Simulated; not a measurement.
# The (211) face of fcc Ca (16-atom slab): surface electronic structure, part 2 of 3

How far below the vacuum do the levels of the (211) face of fcc Ca (16-atom slab) lie, and where along the normal do they sit?

DFT, PBEsol, plane-wave PAW, default files, scalar-relativistic.

So far, work function, upper face (eV): step 3 (relaxing the atoms) 2.78.

### Step 4. Layer-resolved bands, DOS and potential

The main run: bands along the zone's path, each state's share in the top and middle regions, the DOS and the planar potential.

input.yaml reads:

```yaml
crystal:
  lattice:
    - [3.951595536, 0.0, 0.0]
    - [-7.903191072, 9.679392733, 0.0]
    - [0.0, 0.0, 33.1109105982]
  atoms:
    - { symbol: Ca, position: [0.0320710908, 0.0160355454, 0.7455776909] }
    - { symbol: Ca, position: [0.877728022, 0.688864011, 0.7148115368] }
    - { symbol: Ca, position: [0.7008678723, 0.3504339361, 0.6843798807] }
    - { symbol: Ca, position: [0.5352686428, 0.0176343214, 0.650543486] }
    - { symbol: Ca, position: [0.370721959, 0.6853609795, 0.6177903067] }
    - { symbol: Ca, position: [0.2083333337, 0.3541666668, 0.586129266] }
    - { symbol: Ca, position: [0.0416666667, 0.0208333333, 0.55167756] }
    - { symbol: Ca, position: [0.8749999997, 0.6874999998, 0.517225853] }
    - { symbol: Ca, position: [0.7083333337, 0.3541666668, 0.482774147] }
    - { symbol: Ca, position: [0.5416666667, 0.0208333333, 0.44832244] }
    - { symbol: Ca, position: [0.3749999997, 0.6874999998, 0.413870734] }
    - { symbol: Ca, position: [0.2126113743, 0.3563056871, 0.3822096933] }
    - { symbol: Ca, position: [0.0480646905, 0.0240323453, 0.349456514] }
    - { symbol: Ca, position: [0.8824654611, 0.6912327305, 0.3156201193] }
    - { symbol: Ca, position: [0.7056053114, 0.3528026557, 0.2851884632] }
    - { symbol: Ca, position: [0.5512622425, 0.0256311212, 0.2544223091] }
kpoints:
  mp_grid: { grid: [12, 12, 1] }
scf:
  occupations: { method: fermi_dirac, width: 0.05 }
  n_extra_bands: 37
hamiltonian:
  xc: pbesol
  pseudopotentials: { kind: paw }
output:
  forces: true
  write_potential: true
  volumetric_format: []
  efg: { contact_densities: true }
  dos:
    projected: true
    de: 0.05
    e_range: [-30, 12]
    method: { smearing: { sigma: 0.15, scheme: gaussian } }
  eigenstates:
    kpoints:
      - [0.5, 0.0, 0.0]
      - [0.45, 0.0, 0.0]
      - [0.4, 0.0, 0.0]
      - [0.35, 0.0, 0.0]
      - [0.3, 0.0, 0.0]
      - [0.25, 0.0, 0.0]
      # [... 27 more points ...]
      - [0.375, -0.375, 0.0]
      - [0.4375, -0.4375, 0.0]
    e_range: [-8.0, 4.0]
    unfold:
      supercell_matrix: [[1, 0, 0], [0, 1, 0], [0, 0, 1]]
      layers:
        axis: 3
        edges: [0.133616, 0.332538, 0.421883, 0.578117, 0.667461, 0.866383]
```

Started as:

```console
$ dft run input.yaml --threads 4 --pin off --max-ram 12288MiB --backend cpu --events-out ev --progress --plain --runs-dir out
```

Numbers of over 12 decimals in the logs are rounded to 6 here.

Output:

```text
[...]
Crystal: 16 atoms, lattice volume = 1266.461 Å³
Basis set: ecut = 420 eV, 24755 PW (Γ), exchange–correlation on 54×180×450 points (8 copies of the dense FFT grid, shifted against one another)
Bands: 117, of which v1, the nominal top of the filled ones, is band 80 counted from 1 (79 counted from 0)
Symmetry: 4 space group operations
[...]
k-points: 49 of 144
[...]
SCF iter   1: F=—  HF=-28697.139283 eV  |F-HF|=—  |Δ(HF+E_count)|=         —  Δρ=2.54e-3  dr2=3.65e0  ethr=1.77e-3  ⟨swp⟩=13.2  Hψ=36753  notcnv=0  defer=241
[...]
SCF iter   9: F=-28697.050656 eV  HF=-28697.050656 eV  |F-HF|=4.55e-9  |Δ(HF+E_count)|=   2.28e-9  Δρ=4.77e-7  dr2=1.07e-8  ethr=6.25e-11  ⟨swp⟩=8.7  Hψ=29766  notcnv=0
SCF 1 converged in 9 iterations: F = -28697.050656 eV  dr2 = 1.07e-8
[...]
SCF converged after 9 iterations
Free energy (F): -28697.050656 eV
[...]
Internal energy: -28696.872876 eV  (E = F + TS)
E sigma→0 (E₀):  -28696.961766 eV
Entropy (-TS):   -0.177780 eV (-11.111 meV/atom)
Fermi energy:    1.389707 eV
[...]
--- Forces (eV/Å), atoms counted from 1 ---
  atom   1  Ca     0.00000000    -0.00695819     0.00888174
  atom   2  Ca     0.00000000     0.00194840     0.00904291
  atom   3  Ca    -0.00000000    -0.01609727    -0.00555656
  atom   4  Ca    -0.00000000     0.01584457    -0.01346207
  atom   5  Ca     0.00000000    -0.00686181    -0.01259720
  atom   6  Ca     0.00000000     0.00425673    -0.13680785
  atom   7  Ca     0.00000000     0.01584761    -0.10688185
  atom   8  Ca     0.00000000    -0.00796155    -0.05794383
  atom   9  Ca    -0.00000000     0.00796155     0.05794383
  atom  10  Ca    -0.00000000    -0.01584761     0.10688185
  atom  11  Ca    -0.00000000    -0.00425673     0.13680785
  atom  12  Ca    -0.00000000     0.00686181     0.01259720
  atom  13  Ca     0.00000000    -0.01584457     0.01346207
  atom  14  Ca     0.00000000     0.01609727     0.00555656
  atom  15  Ca    -0.00000000    -0.00194840    -0.00904291
  atom  16  Ca    -0.00000000     0.00695819    -0.00888174
  max |Σ_I F_I| component: 5.20e-18 eV/Å
--- PAW observables at the nuclei: V_zz in 10²¹ V/m², potentials from the cell's mean, atoms counted from 1 ---
  atom   1  Ca V_zz =    +1.989945   η = 0.9436   by run symmetry: allowed
            electrostatic potential = -2205.115488 V   contact ρ = 41147.775366 e/Å³
  atom   2  Ca V_zz =    +2.189696   η = 0.0104   by run symmetry: allowed
            electrostatic potential = -2205.422964 V   contact ρ = 41146.850195 e/Å³
  atom   3  Ca V_zz =    +1.509775   η = 0.4466   by run symmetry: allowed
            electrostatic potential = -2205.539063 V   contact ρ = 41146.218971 e/Å³
  atom   4  Ca V_zz =    +0.839483   η = 0.1347   by run symmetry: allowed
            electrostatic potential = -2205.948344 V   contact ρ = 41145.695868 e/Å³
  atom   5  Ca V_zz =    +0.651321   η = 0.2630   by run symmetry: allowed
            electrostatic potential = -2205.862307 V   contact ρ = 41145.655732 e/Å³
  atom   6  Ca V_zz =    +0.418478   η = 0.4974   by run symmetry: allowed
            electrostatic potential = -2205.801584 V   contact ρ = 41145.662874 e/Å³
  atom   7  Ca V_zz =    +0.599488   η = 0.1028   by run symmetry: allowed
            electrostatic potential = -2205.749576 V   contact ρ = 41145.761223 e/Å³
  atom   8  Ca V_zz =    +0.388310   η = 0.3162   by run symmetry: allowed
            electrostatic potential = -2205.741424 V   contact ρ = 41145.610904 e/Å³
  atom   9  Ca V_zz =    +0.388310   η = 0.3162   by run symmetry: allowed
            electrostatic potential = -2205.741424 V   contact ρ = 41145.610904 e/Å³
  atom  10  Ca V_zz =    +0.599488   η = 0.1028   by run symmetry: allowed
            electrostatic potential = -2205.749576 V   contact ρ = 41145.761223 e/Å³
  atom  11  Ca V_zz =    +0.418478   η = 0.4974   by run symmetry: allowed
            electrostatic potential = -2205.801584 V   contact ρ = 41145.662874 e/Å³
  atom  12  Ca V_zz =    +0.651321   η = 0.2630   by run symmetry: allowed
            electrostatic potential = -2205.862307 V   contact ρ = 41145.655732 e/Å³
  atom  13  Ca V_zz =    +0.839483   η = 0.1347   by run symmetry: allowed
            electrostatic potential = -2205.948344 V   contact ρ = 41145.695868 e/Å³
  atom  14  Ca V_zz =    +1.509775   η = 0.4466   by run symmetry: allowed
            electrostatic potential = -2205.539063 V   contact ρ = 41146.218971 e/Å³
  atom  15  Ca V_zz =    +2.189696   η = 0.0104   by run symmetry: allowed
            electrostatic potential = -2205.422964 V   contact ρ = 41146.850195 e/Å³
  atom  16  Ca V_zz =    +1.989945   η = 0.9436   by run symmetry: allowed
            electrostatic potential = -2205.115488 V   contact ρ = 41147.775366 e/Å³
--- Band table (eV; the first three rows and the last of 49) ---
  k-point 0: bands = [... 76 lower, 0.3964, 0.5103, 0.7340, 0.8334, 1.4248, 1.4871, 1.7779, 1.7921, ... 33 higher]
  k-point 1: bands = [... 76 lower, 0.3754, 0.5842, 0.6991, 0.8978, 1.4205, 1.4920, 1.7544, 1.8139, ... 33 higher]
  k-point 2: bands = [... 76 lower, 0.3568, 0.5595, 0.8186, 0.9861, 1.4087, 1.5073, 1.7295, 1.7805, ... 33 higher]
  k-point 48: bands = [... 76 lower, 1.2164, 1.2164, 1.3267, 1.3267, 1.5398, 1.5398, 1.6573, 1.6573, ... 33 higher]
```

Elapsed: 6.3 min, on 4 threads of Arm Neoverse V1, shared host; peak memory 6.5 GiB.

Numbers from this step:

- free energy: -28697.0507 eV
- energy at zero smearing: -28696.9618 eV
- smearing term TS: 0.1778 eV
- Fermi energy: 1.390 eV
- zero of energy: Fermi level
- share of occupied states in no projected shell: 0.0622 of the occupied states in the window
- DOS at the Fermi level: 21.53 states/eV/cell
- work function, upper face: 2.782 eV
- work function, lower face: 2.782 eV

A(k,E), total over k along the path and E. Zero: Fermi level.

Ten even steps from '0' (0.0 eV⁻¹) to '9' (24.5 eV⁻¹), each cell a mean:
```
555456554445345455666544565443
555666665655555777666665677645
889766566545999998655556667899
666765443444776555544443446677
555443211234455432343211122554
643222111112234322221111222232
231112222222532322112222222125
211111222211222221111222221122
011111122210011011111122211110
001211112111001101111112211100
000122110111000011111110011000
000001000111000000121100000000
000000110111000000000110100000
000000000000000000000000000000
000000000000000000000000000000
000000000000000000000000000000
000000000000000000000000000000
000000000000000000000000000000
000000000000000000000000000000
000000000000000000000000000000
000000000000000000000000000000
000000000000000000000000000000
```
Columns: k along the path (Å⁻¹) from 0 to 3.47 (not evenly spaced); rows upwards: E (eV) from -7.7 to 1.82.

A(k,E), top over k along the path and E. Zero: Fermi level.

Ten even steps from '0' (0.00 eV⁻¹) to '9' (4.97 eV⁻¹), each cell a mean:
```
666667655555556776776655566665
456777777766555678777777788655
999877666656999998766666678899
776776555555877656665555556778
555433221234445443333221122454
443212111112333322221111222233
221111222222432222111222222124
211111222211121111111222221121
011111122111001111111122211110
000111111111000111111111111100
000011100111000011111110011000
000001111111000000011111100000
000000000110000000000000000000
000000000000000000000000000000
000000000000000000000000000000
000000000000000000000000000000
000000000000000000000000000000
000000000000000000000000000000
000000000000000000000000000000
000000000000000000000000000000
000000000000000000000000000000
000000000000000000000000000000
```
Columns: k along the path (Å⁻¹) from 0 to 3.47 (not evenly spaced); rows upwards: E (eV) from -7.7 to 1.82.

A(k,E), middle over k along the path and E. Zero: Fermi level.

Values in eV⁻¹, 12 rows by 16 columns, each cell a mean:
```
3.54 3.15 3.96 3.89 3.34 3.36 2.83 2.96 3.81 4.15 4.01 3.64 3.34 4.22 3.46 2.53
5.29 5.51 4.02 3.43 3.52 2.71 4.88 5.82 5.32 4.65 3.20 3.21 3.60 3.95 5.40 6.10
4.06 3.39 2.80 1.55 1.02 2.09 2.91 3.42 2.59 2.17 2.61 1.61 1.02 1.43 2.82 3.13
2.15 1.35 1.10 1.51 1.56 1.41 2.63 2.20 2.05 1.59 1.35 1.49 1.57 1.60 1.29 2.66
1.00 1.20 1.00 1.29 1.54 1.01 0.70 1.09 1.06 1.04 0.82 1.23 1.56 1.32 1.24 0.97
0.15 0.81 1.34 1.15 1.12 1.05 0.39 0.29 0.71 0.99 1.07 1.12 1.12 1.09 0.90 0.16
0.04 0.07 0.46 0.70 0.57 1.03 0.42 0.04 0.16 0.55 1.04 0.80 0.58 0.65 0.23 0.04
0.02 0.03 0.04 0.26 0.51 0.31 0.05 0.02 0.03 0.04 0.06 0.32 0.50 0.18 0.03 0.02
0.01 0.02 0.02 0.03 0.03 0.03 0.02 0.01 0.02 0.02 0.02 0.03 0.03 0.02 0.02 0.01
0.01 0.01 0.01 0.01 0.02 0.02 0.01 0.01 0.01 0.01 0.01 0.02 0.02 0.01 0.01 0.01
0.01 0.01 0.01 0.01 0.01 0.01 0.01 0.01 0.01 0.01 0.01 0.01 0.01 0.01 0.01 0.01
0.01 0.01 0.01 0.01 0.01 0.01 0.01 0.01 0.01 0.01 0.01 0.01 0.01 0.01 0.01 0.01
```
Columns: k along the path (Å⁻¹) from 0 to 3.47 (not evenly spaced); rows upwards: E (eV) from -7.7 to 1.82.

Peaks of A(k,E) at the labelled points: for each region the eleven nearest the zero at most, each over 6 % of that point's highest, and the highest may be left out; weight and spread sum the levels within three half widths or 0.3 eV, so near peaks share levels. Peaks of the spectral function, the first 40 of 160 rows:

```
point  weight on  E (eV)  A (1/eV)  weight near the peak  rms spread of levels (eV)
(½,0)      total    -1.5     9.767                     4                      0.093
(½,0)      total   -1.32        10                     4                      0.093
(½,0)      total   -0.94      9.67                     2                          0
(½,0)      total   -0.46     25.07                    10                      0.086
(½,0)      total    0.06     15.91                     6                      0.114
(½,0)      total    0.38     17.05                    12                      0.185
(½,0)      total    0.58     25.65                    12                      0.153
(½,0)      total    0.84     22.66                    12                      0.157
(½,0)      total    1.22     13.13                     6                      0.157
(½,0)      total     1.4     13.83                     8                      0.153
(½,0)      total     1.6     20.94                     8                      0.108
(½,0)        top   -1.32     1.844                 0.559                      0.084
(½,0)        top   -0.94     2.194                 0.478                          0
(½,0)        top   -0.46     3.763                 1.643                      0.095
(½,0)        top   -0.34       3.6                 1.643                      0.095
(½,0)        top    0.06     3.251                 1.337                      0.117
(½,0)        top    0.28     3.657                 2.328                      0.202
(½,0)        top    0.38     3.589                 2.703                      0.186
(½,0)        top    0.58     5.923                 3.046                      0.156
(½,0)        top    0.82     5.751                 2.729                      0.143
(½,0)        top    1.22     2.328                 1.065                      0.159
(½,0)        top     1.4     2.852                 1.466                      0.146
(½,0)     middle    -1.5     3.706                 1.083                      0.074
(½,0)     middle   -0.94      3.28                 0.713                          0
(½,0)     middle   -0.46     7.445                 2.879                       0.08
(½,0)     middle    0.02     4.382                 1.591                      0.112
(½,0)     middle    0.56     6.918                 3.259                      0.167
(½,0)     middle     0.9     6.482                 2.379                      0.098
(½,0)     middle    1.22     3.839                 1.746                      0.156
(½,0)     middle     1.4     3.857                  2.32                      0.154
(½,0)     middle     1.6     6.004                  2.35                      0.108
    Γ      total    -1.5     8.881                     2                      0.011
    Γ      total    -1.2     5.752                     3                      0.208
    Γ      total   -0.98     6.825                     3                       0.13
    Γ      total    -0.9     6.803                     4                      0.194
    Γ      total   -0.64     6.946                     3                      0.135
    Γ      total    0.08     8.435                     2                      0.031
    Γ      total    0.42     12.58                     6                       0.11
    Γ      total    0.58     15.43                    10                      0.161
    Γ      total     0.8     19.63                    11                      0.171
```

The DOS has structure finer than the step of the table below, so its rows give means over 1 eV, whole bins alone (the curve runs from -25.6 to 1.77 eV). Peaks (eV: height): total -22.9: 179, 0.7: 42.4; Ca 3d* 0.7: 41.5; Ca 4s -0.9: 10.1; Ca 4p -1.9: 0.0659; Ca 3p -22.9: 179.

* holds the states left over by the projection beside any projected weight of its own. Table of DOS by E, zero at the Fermi level; means over each step; values in states/eV/cell:

```
E (eV)  total   Ca 3d*   Ca 4s    Ca 4p  Ca 3p
   -25      0        0       0        0      0
   -24   9.96        0  0.0138        0   9.94
   -23   85.9        0   0.148        0   85.7
   -22  0.159        0  2.0e-4        0  0.159
   -21      0        0       0        0      0
   -20      0        0       0        0      0
   -19      0        0       0        0      0
   -18      0        0       0        0      0
   -17      0        0       0        0      0
   -16      0        0       0        0      0
   -15      0        0       0        0      0
   -14      0        0       0        0      0
   -13      0        0       0        0      0
   -12      0        0       0        0      0
   -11      0        0       0        0      0
   -10      0        0       0        0      0
    -9      0        0       0        0      0
    -8      0        0       0        0      0
    -7      0        0       0        0      0
    -6      0        0       0        0      0
    -5      0        0       0        0      0
    -4  0.871  0.00400   0.864  0.00342      0
    -3   4.14   0.0600    4.05   0.0347      0
    -2   7.18    0.400    6.72   0.0605      0
    -1   11.8     2.51    9.21   0.0451      0
     0   21.3     17.0    4.28  0.00985      0
     1   35.5     34.8   0.742  0.00401      0
```

Simulated valence spectra by photon energy, shown to 13 eV, since a deeper line would dwarf them at some energies; the 100 % can be that line's tail at the edge; this run's widths, added to any smearing of the DOS itself: Gaussian 0.6 eV, Lorentzian 0.05 eV plus 0.03 an eV of depth. Intensity against binding energy, zero at the Fermi level; values in % of the maximum within 13 eV:

```
binding energy (eV)  21.2 eV  40.8 eV  100 eV  1486.7 eV  9251.7 eV
                 -1    0.745    0.803    1.02       2.23       1.13
                  0     78.3     78.1    77.3       42.5       33.4
                  1     37.9     38.9    43.3       98.6       99.6
                  2     8.31     9.21    13.3       69.7       72.4
                  3     2.49     3.04    5.66       42.4       43.8
                  4    0.490    0.650    1.46       11.1       10.1
                  5   0.0918    0.196   0.588       3.08       1.24
                  6   0.0534    0.165   0.582       3.01      0.918
                  7   0.0361    0.161   0.622       3.25      0.872
                  8   0.0262    0.167   0.687       3.61      0.908
                  9   0.0200    0.181   0.775       4.09      0.990
                 10   0.0158    0.202   0.888       4.71       1.11
                 11   0.0128    0.230    1.03       5.50       1.28
                 12        -    0.269    1.22       6.52       1.50
```

Maxima picked by a test of local sharpness, so broad peaks and shoulders can be missing; peaks within 0.45 eV of a curve's cut are left out. Valence peaks, by row:

```
photon energy (eV)  binding energy (eV)  height (% of the maximum within 13 eV)  main shell  its share (%)
              21.2                 0.25                                     100      Ca 3d*          97.95
              40.8                23.15                                   144.3       Ca 3p          99.97
              40.8                 0.25                                     100      Ca 3d*          97.14
               100                 23.1                                   681.8       Ca 3p          99.99
               100                 0.25                                     100      Ca 3d*          93.49
              1487                23.05                                    3758       Ca 3p          99.97
              1487                 0.85                                     100       Ca 4s          92.21
              9252                   23                                   848.1       Ca 3p          99.88
              9252                  0.9                                     100       Ca 4s          99.43
```

(Part 2 of 3 ends here.)

[Logs are printed without paths, hosts, clocks, repeated set-up lines and the standing remarks that a program may print on its own settings, such as how far it seeks lower states.]

[Hosts, paths, dates, database ids (printed as entryN), source tags and the programs' standing remarks are cut or masked in the printed files.]

[Maps of the electrostatic potential energy from the program leave out the sawtooth potential of an applied field or a dipole correction, so their vacuum need not be flat; work functions include it.]
